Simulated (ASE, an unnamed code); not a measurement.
# How settings change the result for fluorite-type LuH2, an end member of the LuH2–ScH2 series (96 atoms), part 3 of 3

Aim: see how far forces, energy and pressure of fluorite-type LuH2, an end member of the LuH2–ScH2 series (96 atoms) move when the settings change, and what each change costs. A setting counts as converged where the r.m.s. difference of forces stays under 1 % of the r.m.s. force.

unnamed code; Kohn-Sham DFT, PBE, PAW (set soft_2), plane waves.

The cell: 32 Lu and 64 H. Only the Γ point is sampled in the main run, in a cell whose shortest periodic width is 10 Å. The levels lack spin–orbit coupling.

So far. Step 9 (Support functions medium): Forces differ from the reference by 0.75 meV/Å r.m.s., 0.67 % of their size, within a tolerance of 1 %; the energy by -1.8 meV/atom and the pressure by -0.02 GPa. It took 2.5 min and 26 cycles; the reference's time can't be set against it, since the two runs asked for unlike analyses. Step 10 (Cutoff 600 eV): Forces differ from the reference by 0.45 meV/Å r.m.s., 0.40 % of their size, within a tolerance of 1 %; the energy by -1.6 meV/atom and the pressure by -0.022 GPa.

## Step 11: Other settings

Changed here: hamiltonian.pseudopotentials.kind = "paw" and hamiltonian.pseudopotentials.source = "dft".

This step: Kohn-Sham DFT, PBE, PAW (dft set), plane waves (unnamed code).

input.yaml reads:

```yaml
crystal:
  lattice:
    - [10.066, 0.0, 0.0]
    - [0.0, 10.066, 0.0]
    - [0.0, 0.0, 10.066]
  atoms:
    [... the 96 atom lines of step 2 ...]
kpoints:
  mp_grid: { grid: [1, 1, 1] }
hamiltonian:
  xc: pbe
  pseudopotentials: { kind: paw, source: dft }
scf:
  occupations: { method: gaussian, width: 0.05 }
output:
  forces: true
  stress: true
  populations: true
  dos:
    method: { smearing: { sigma: 0.1 } }
    de: 0.1
    projected: { site_lists: { H: [H], Lu: [Lu] } }
  eigenvalues: true
```

On the command line:

```console
$ dft run input.yaml --threads 8 --pin off --max-ram 15872MiB --backend cpu --events-out ev --progress --plain --runs-dir out
```

Numbers of over 12 decimals in the logs are rounded to 6 here.

Output:

```text
[...]
Crystal: 96 atoms, lattice volume = 1019.931 Å³
Basis set: ecut = 800 eV, 52299 PW (Γ), exchange–correlation on 192×192×192 points (8 copies of the dense FFT grid, shifted against one another)
Bands: 528, of which v1, the nominal top of the filled ones, is band 432 counted from 1 (431 counted from 0)
Symmetry: 1 space group operations
[...]
k-points: 1
[...]
SCF iter   1: F=—  HF=-473032.697496 eV  |F-HF|=—  |Δ(HF+E_count)|=         —  Δρ=1.04e-1  dr2=8.89e1  ethr=3.10e-3  ⟨swp⟩=5.0  Hψ=1843  notcnv=0  defer=16
[...]
SCF iter  11: F=—  HF=-473001.893730 eV  |F-HF|=—  |Δ(HF+E_count)|=   1.85e-6  Δρ=1.28e-5  dr2=9.55e-7  ethr=5.16e-10  ⟨swp⟩=3.0  Hψ=892  notcnv=0  defer=85
SCF iter  12: F=-473001.893730 eV  HF=-473001.893730 eV  |F-HF|=4.25e-8  |Δ(HF+E_count)|=   3.93e-7  Δρ=2.98e-6  dr2=7.13e-8  ethr=1.16e-11  ⟨swp⟩=18.0  Hψ=3526  notcnv=0
SCF 1 converged in 12 iterations: F = -473001.893730 eV  dr2 = 7.13e-8
[...]
SCF converged after 12 iterations
Free energy (F): -473001.893730 eV
[...]
Internal energy: -473001.595697 eV  (E = F + TS)
E sigma→0 (E₀):  -473001.744713 eV
Entropy (-TS):   -0.298033 eV (-3.105 meV/atom)
Fermi energy:    13.585528 eV
[...]
Σ components = -473001.893730   (vs F -473001.893730, Δ=0.00e0)
--- Forces (eV/Å), atoms counted from 1 ---
  atom   1  Lu     0.06723828     0.20897928    -0.07873393
  atom   2  H      0.06476429     0.00771252    -0.04305035
  atom   3  H      0.07601133     0.00914007     0.03329005
  atom   4  Lu     0.10152650    -0.07981954     0.18362524
[...]
atom  96  H     -0.02039678     0.01237278    -0.02510427
  max |Σ_I F_I| component: 6.67e-6 eV/Å
--- Stress (GPa, compression-positive) ---
        0.436575      -0.023161      -0.022887
       -0.023161       0.437076      -0.004911
       -0.022887      -0.004911       0.434094
  P = ⅓ Tr σ = 0.4359 GPa (4.359 kbar)
--- Band table (eV) ---
[...]
--- Löwdin populations: 96 sites ---
  site symbol       q [e]
     0     Lu     24.6301
     1      H      1.1658
     2      H      1.1629
[...]
95      H      1.1639
  spilling = 0.001613 (of n_electrons = 864.000000)
```

Elapsed: 43 s, on 8 threads of Arm Neoverse V2, shared host; peak memory 3.7 GiB; 5.4 min of CPU time.

Forces differ from the reference by 0.20 meV/Å r.m.s., 0.18 % of their size; the pressure by +0.039 GPa. It took 43 s and 12 cycles; the reference's time can't be set against it, since the two runs asked for unlike analyses.

## Step 12: Cost against change

Each row is set against the plane-wave reference (Kohn-Sham DFT, PBE, PAW (set soft_2), plane waves; r.m.s. force component 0.112 eV/Å). Energies are set beside the reference only for runs with its functional, potentials and electron count. The program adds a Pulay correction for the finite basis to its stress, so pressure follows the cutoff otherwise than in a code without one. Times are for 8 threads of Arm Neoverse V2, shared host. The reference's time includes grids, which some other runs skip.

```csv
run,"Δ force, r.m.s. (meV/Å)",share of r.m.s. force (%),Δ energy (meV/atom),Δ pressure (GPa),cycles,time,host memory (GiB)
reference,-,-,-,-,11,25 s,1.7
functional LDA,9.08,8.14,-,-6.02,11,20 s,1.6
k-mesh 2×2×2,58.5,52.4,-66.0,-1.11,10,2.9 min,11
dispersion D3(BJ),0.267,0.239,-,-2.98,11,21 s,1.7
norm-conserving potentials (1361 eV),0.765,0.685,-,-0.141,11,69 s,6.8
functional revPBE,2.14,1.92,-,1.76,11,19 s,1.7
cutoff 200 eV,21.4,19.2,2606,1.97,10,6.4 s,0.87
support functions medium,0.747,0.669,-1.81,-0.02,26,2.5 min,2.5
cutoff 600 eV,0.452,0.405,-1.57,-0.0224,12,30 s,2.6
hamiltonian.pseudopotentials.kind = "paw" and hamiltonian.pseudopotentials.source = "dft",0.204,0.183,-,0.0388,12,43 s,3.7
```

## Step 13: The reference in detail

With the settings judged, the reference run is read for its physics.

Length of the force by element:

```csv
element,coordination,atoms,mean length of the force (eV/Å),spread,least,most
H,all,64,0.134,0.0494,0.0348,0.303
Lu,all,32,0.249,0.0953,0.0633,0.520
```

Löwdin charges by element (they lack the spilled electrons, 0.015 e an atom on average):

```csv
element,coordination,atoms,mean charge (e),spread,least,most
H,all,64,-0.169,0.0029,-0.176,-0.163
Lu,all,32,0.383,0.0159,0.349,0.411
```

Density of states as counts of states in windows of 1 eV (from the Fermi level), total and the larger projections:

```csv
from (eV),to (eV),total,Lu f,Lu d,H s
-10,-9,2.0,0.0,0.0,0.9
-9,-8,0.0,0.0,0.0,0.0
-8,-7,12.6,0.1,1.1,6.6
-7,-6,31.4,0.7,9.9,15.1
-6,-5,453.0,422.2,12.2,17.5
-5,-4,64.1,22.3,14.0,26.2
-4,-3,10.8,2.1,4.6,4.1
-3,-2,6.0,0.0,5.4,0.0
-2,-1,12.0,0.0,11.6,0.0
-1,0,15.4,0.2,12.3,1.8
0,1,22.4,0.1,20.0,1.3
1,2,34.2,0.0,28.5,0.0
2,3,48.0,0.1,46.4,0.0
3,4,26.8,0.0,26.3,0.0
4,5,21.2,0.0,13.3,0.2
```

The curve was stored every 0.100 eV, coarse against its broadening of 0.08 eV, so these counts are rough.

The stored curve holds about 607 of the 864 electrons; the rest, give or take the few that broadening carries across the Fermi level, lie in deeper levels below its range.

The levels nearest the highest filled one (over half full), pooled over k-points and spins:

```csv
level less the highest filled one (eV),occupation
-0.0241,1.52
-0.0213,1.47
-0.0157,1.36
-0.0091,1.22
-0.0065,1.16
0,1.02
0.0052,0.902
0.011,0.773
0.0153,0.682
0.0167,0.652
0.836,0
0.842,0
```

Valence density in the ac plane at fractional y = 0.122, with atoms of H within 0.2 Å of it. It is the smooth field of the valence electrons, not physical close to the nuclei.

Ten even steps from '0' (0.1 e/Å³) to '9' (1.3 e/Å³), each cell a mean:
```
0000000000000000000000000000
0012200001320000122000012200
0039610003961000397200039610
0025410002641000265100026410
0001100000110000011000001100
0000000000000000000000000000
0000000000000000000000000000
0012200001221000122100012210
0149610003972000397200039720
0036410002651000264100026510
0001100000110000011000001100
0000000000000000000000000000
0000000000000000000000000000
0012200001220000122000012200
0039610004961000397200039720
0025410003641000264100026510
0001100000110000011000001100
0000000000000000000000000000
0000000000000000000000000000
0012200001320000122000013210
0039610003961000396100039720
0026410002641000264100025410
0001100000110000011000001100
0000000000000000000000000000
```
Columns run along a (10.1 Å), rows up along c (10.1 Å). Atoms in or near the plane, at fractional coordinates: H at (0.12, 0.12), H at (0.38, 0.13), H at (0.37, 0.37), H at (0.12, 0.38), H at (0.12, 0.62), H at (0.38, 0.63), H at (0.37, 0.88), H at (0.12, 0.88), H at (0.62, 0.12), H at (0.88, 0.13), H at (0.88, 0.37), H at (0.63, 0.37), H at (0.63, 0.63), H at (0.88, 0.62) and more.

Electrostatic potential energy in the ac plane at fractional y = 0.122, with atoms of H within 0.2 Å of it. With pseudopotentials it is smooth inside the atoms' cores, unlike the true potential.

Ten even steps from '0' (-19 eV) to '9' (14 eV), each cell a mean:
```
8999999999999888999999999998
9998899999889999988999998899
9970399997039999803999971399
9984699998369999835999983599
9999999899999999999998999999
8999998889999989999988899998
8999998889999989999988899998
9998999999889999988999998999
9960399997029999702999970299
9973699998459999835999984599
8999999999999989999999999999
8899998899999888999988999998
8899999899999888999998999998
9998899999899999988999998999
9970399997049999802999970399
9984699998369999945999983599
9999999899999999999998999999
8999998889999889999988899999
9999998899999889999988899999
9998899999889999988999998899
9960399997039999703999971299
9984699998469999835999984699
9999999999999999999999999999
8899999899999888999998999998
```
Columns run along a (10.1 Å; values clipped at the 3rd and 97th percentile), rows up along c (10.1 Å). Atoms in or near the plane, at fractional coordinates: H at (0.12, 0.12), H at (0.38, 0.13), H at (0.37, 0.37), H at (0.12, 0.38), H at (0.12, 0.62), H at (0.38, 0.63), H at (0.37, 0.88), H at (0.12, 0.88), H at (0.62, 0.12), H at (0.88, 0.13), H at (0.88, 0.37), H at (0.63, 0.37), H at (0.63, 0.63), H at (0.88, 0.62) and more.

Mean Löwdin charges: H -0.17, Lu +0.38 e. Charges this small depend on the projection, at times even in sign. Within 0.4 eV of the Fermi level the largest share is Lu d (97 % of the projected weight).

## Step 14: Local order

These statistics describe the geometry on which the runs were made.

Density 9.22 g/cm³, 10.62 Å³ an atom.

Pair distribution functions g(r), in bins of 0.2 Å:

```csv
r (Å),total,H-H,H-Lu,Lu-Lu
2.00,0.02,0.00,0.05,0.00
2.20,4.72,0.00,10.64,0.00
2.40,0.78,1.75,0.00,0.00
2.60,1.90,4.26,0.00,0.00
2.80,0.00,0.00,0.00,0.00
3.00,0.00,0.00,0.00,0.00
3.20,0.00,0.00,0.00,0.00
3.40,0.07,0.12,0.00,0.20
3.60,3.93,5.91,0.00,11.85
3.80,0.00,0.00,0.00,0.00
4.00,0.00,0.00,0.00,0.00
4.20,3.90,0.03,8.73,0.00
4.40,1.17,2.64,0.00,0.00
4.60,0.00,0.00,0.00,0.00
4.80,0.00,0.00,0.00,0.00
5.00,0.99,1.49,0.00,2.97
5.20,0.01,0.01,0.00,0.03
5.40,1.60,0.00,3.60,0.00
5.60,2.78,4.79,1.46,0.00
5.80,0.01,0.01,0.00,0.00
6.00,0.03,0.04,0.00,0.11
6.20,2.64,3.97,0.00,7.89
6.40,0.18,0.00,0.42,0.00
6.60,1.93,0.00,4.33,0.00
6.80,0.00,0.00,0.00,0.00
7.00,0.29,0.46,0.00,0.81
7.20,0.71,1.04,0.00,2.20
7.40,2.44,0.14,5.35,0.00
```

Bonds by pair of elements; cutoffs follow the first minimum of g(r), held within bounds set by covalent radii, and pairs that aren't listed don't count as bonded:

```csv
pair A-B,cutoff (Å),bonds,mean length (Å),spread (Å),shortest (Å),B about A,A about B
H-Lu,2.62,256,2.18,0.027,2.08,4,8
```

How many atoms have how many bonded neighbours:

```csv
element,mean,4,8
H,4,64,0
Lu,8,0,32
```

For some of the pairs, g(r) has its first main peak near 2.52 Å (H-H), 2.18 Å (H-Lu) and 3.56 Å (Lu-Lu). Counting bonds as in the table, all H atoms have 4 and all Lu atoms have 8 bonded neighbours.

The surroundings of Lu94, which bears the longest force, nearest first, numbered as they follow in the input and with coordinates relative to it.

```csv
atom,x,y,z,distance (Å),bonds,Löwdin charge (e),Fx,Fy,Fz (eV/Å)
Lu94,0.00,0.00,0.00,0.00,8,0.36,0.089,0.237,-0.454
H86,-1.23,-1.20,1.18,2.08,4,-0.17,-0.138,-0.183,0.198
H93,-1.24,1.25,1.19,2.13,4,-0.17,-0.059,0.178,0.089
H90,1.27,-1.24,1.23,2.16,4,-0.16,0.019,0.059,-0.019
H95,1.25,1.29,1.20,2.16,4,-0.17,0.063,-0.010,0.018
H84,-1.25,-1.22,-1.30,2.18,4,-0.17,-0.072,-0.029,0.004
H80,1.27,-1.20,-1.32,2.19,4,-0.17,0.022,-0.031,0.041
H77,-1.28,1.24,-1.32,2.22,4,-0.17,0.150,0.162,0.056
H75,1.27,1.33,-1.30,2.25,4,-0.17,-0.028,-0.121,0.002
Lu91,0.04,-2.48,2.47,3.50,8,0.40,-0.143,-0.103,0.004
```

The column of bonds counts only the pairs H-Lu within 2.62 Å; other neighbours, such as metal atoms beside each other in a compound, aren't counted, and periodic images can show an atom twice.

## Step 15: Summary of results

| Item | Value |
| --- | --- |
| free energy per atom | -4921.9846 eV/atom |
| density | 9.221 g/cm³ |
| pressure | 0.3971 GPa |
| r.m.s. force component | 0.1116 eV/Å |
| wall time of the 10 DFT runs | 9.3 min |

What this shows: Tightening the reference moves its forces by 0.40 % with a cutoff of 600 eV and 52 % with the k-mesh 2×2×2, so it isn't converged in k-sampling. Of the other numerical variants, support functions medium (0.67 %) stays within 1 % of the reference; cutoff 200 eV (19 %) lies over 1 %. Among the changes of functional, dispersion, potentials or spin set against this reference that can be judged, functional LDA moves the forces most, by 9.1 meV/Å r.m.s. (8.1 %). Left aside here: hamiltonian.pseudopotentials.kind = "paw" and hamiltonian.pseudopotentials.source = "dft" (0.20 meV/Å). At 96 atoms the run with support functions medium takes roughly 5.9 times the time of plane waves (whose run also made extra analyses, so the like-for-like ratio is larger), in 26 SCF cycles against 11. Differences between support functions and plane waves include what basis error the plane-wave run still has.

12 levels are partly filled, by over 2 % (at Γ alone): no clear gap opens at this level. Counting bonds as in the table, all H atoms have 4 and all Lu atoms have 8 bonded neighbours.

What to keep in mind: The geometry was built by rule, was displaced at random and isn't relaxed at this level: its force components are 0.11 eV/Å r.m.s.

[Logs are printed without paths, hosts, clocks, repeated set-up lines and the standing remarks that a program may print on its own settings, such as how far it seeks lower states.]

[Hosts, paths, dates, database ids (printed as entryN), source tags and the programs' standing remarks are cut or masked in the printed files.]
